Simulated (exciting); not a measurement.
Consider SrHfO3, space group Pm-3m.

```xyz
5
Lattice="4.1138 0.0000 0.0000 0.0000 4.1138 0.0000 0.0000 0.0000 4.1138" Properties=species:S:1:pos:R:3 pbc="T T T"
Hf    0.0000    0.0000    0.0000
Sr    2.0569    2.0569    2.0569
O     0.0000    0.0000    2.0569
O     0.0000    2.0569    0.0000
O     2.0569    0.0000    0.0000
```

Absorber: atom 3, with 2 Hf at 2.06 Å (linear, site symmetry 4/mmm). Method: exciting, all-electron LAPW+lo, LDA, exchange and screened direct term (singlet BSE), 4×4×4 shifted k points, 35 conduction bands, |G+q| up to 3 bohr⁻¹, full RPA screening with nempty = 61, Lorentzian half width 0.45 eV.

Question: Predict the O K near-edge structure at this level.

Bound core exciton? Undecided on this mesh: the first bright state (over 5 % of the brightest) lies at -0.18 eV from the Kohn–Sham onset and at -0.37 eV from the lowest bare transition of its own mesh; weaker or dark states reach down to -0.42 eV. Maxima (height): 0.8 eV (1.00), 4.9 eV (0.43), 7.4 eV (0.51) and 14.4 eV (0.26).

Energy from the Kohn–Sham onset, core level to the lowest empty state found on the meshes used; Im ε in relative units:

| E (eV) | Im ε |
| --- | --- |
| -4.0 | 0.02 |
| -3.5 | 0.03 |
| -3.0 | 0.03 |
| -2.5 | 0.04 |
| -2.0 | 0.06 |
| -1.5 | 0.10 |
| -1.0 | 0.18 |
| -0.5 | 0.41 |
| 0.0 | 0.74 |
| 0.5 | 0.89 |
| 1.0 | 0.91 |
| 1.5 | 0.55 |
| 2.0 | 0.43 |
| 2.5 | 0.40 |
| 3.0 | 0.36 |
| 3.5 | 0.33 |
| 4.0 | 0.29 |
| 4.5 | 0.33 |
| 5.0 | 0.43 |
| 5.5 | 0.35 |
| 6.0 | 0.32 |
| 6.5 | 0.31 |
| 7.0 | 0.40 |
| 7.5 | 0.50 |
| 8.0 | 0.39 |
| 8.5 | 0.35 |
| 9.0 | 0.28 |
| 9.5 | 0.21 |
| 10.0 | 0.18 |
| 10.5 | 0.14 |
| 11.0 | 0.11 |
| 11.5 | 0.10 |
| 12.0 | 0.10 |
| 12.5 | 0.10 |
| 13.0 | 0.11 |
| 13.5 | 0.14 |
| 14.0 | 0.22 |
| 14.5 | 0.25 |
| 15.0 | 0.21 |
| 15.5 | 0.19 |
| 16.0 | 0.17 |
| 16.5 | 0.13 |
| 17.0 | 0.11 |
| 17.5 | 0.11 |
| 18.0 | 0.11 |
| 18.5 | 0.10 |
| 19.0 | 0.09 |
| 19.5 | 0.09 |
| 20.0 | 0.07 |
| 20.5 | 0.06 |
| 21.0 | 0.06 |
| 21.5 | 0.08 |
| 22.0 | 0.09 |
| 22.5 | 0.09 |

With 64 k points the binding energies are rough, and fine structure above the first lines is partly noise of the mesh. The kernel cutoff is low for a compact core orbital, so the effect of exchange is a lower bound. The zero comes from the unshifted 4×4×4 ground-state mesh; it is exact only where the band minimum lies on that mesh. The Kohn–Sham onset, 503 eV, is no photon energy: the scale needs a rigid shift. No quasiparticle correction widens the gap or stretches the bands. Vibrations and energy-dependent lifetimes are left out. The structure is a published determination, not relaxed.

Measured cost of this study's runs, whether or not they are used above (exciting, LDA, LAPW, SrHfO3, 5 atoms, k-mesh 4×4×4), on shared hosts:

| run | empty bands | hardware | runs | wall time |
| --- | --- | --- | --- | --- |
| SCF | – | 2 MPI ranks of Arm Neoverse V2 | 3 | 84 to 90 s each |
| core-level BSE | 35 | 2 MPI ranks of Arm Neoverse V2 | 1 | 34 min |
| independent-particle core spectrum, from stored matrix elements | 35 | 2 threads of Arm Neoverse V2 | 1 | 3 s |
| core-level BSE without the direct term, from stored matrix elements | 35 | 2 threads of Arm Neoverse V2 | 1 | 62 s |

Each time is that of one step. Some steps read the files of earlier runs, which need not all be listed here.

[Banner, clock and machine lines of the logs are left out without a mark of their own.]

[Logs are printed without paths, hosts, clocks, repeated set-up lines and the standing remarks that a program may print on its own settings, such as how far it seeks lower states.]

[Hosts, paths, dates, database ids (printed as entryN), source tags and the programs' standing remarks are cut or masked in the printed files.]
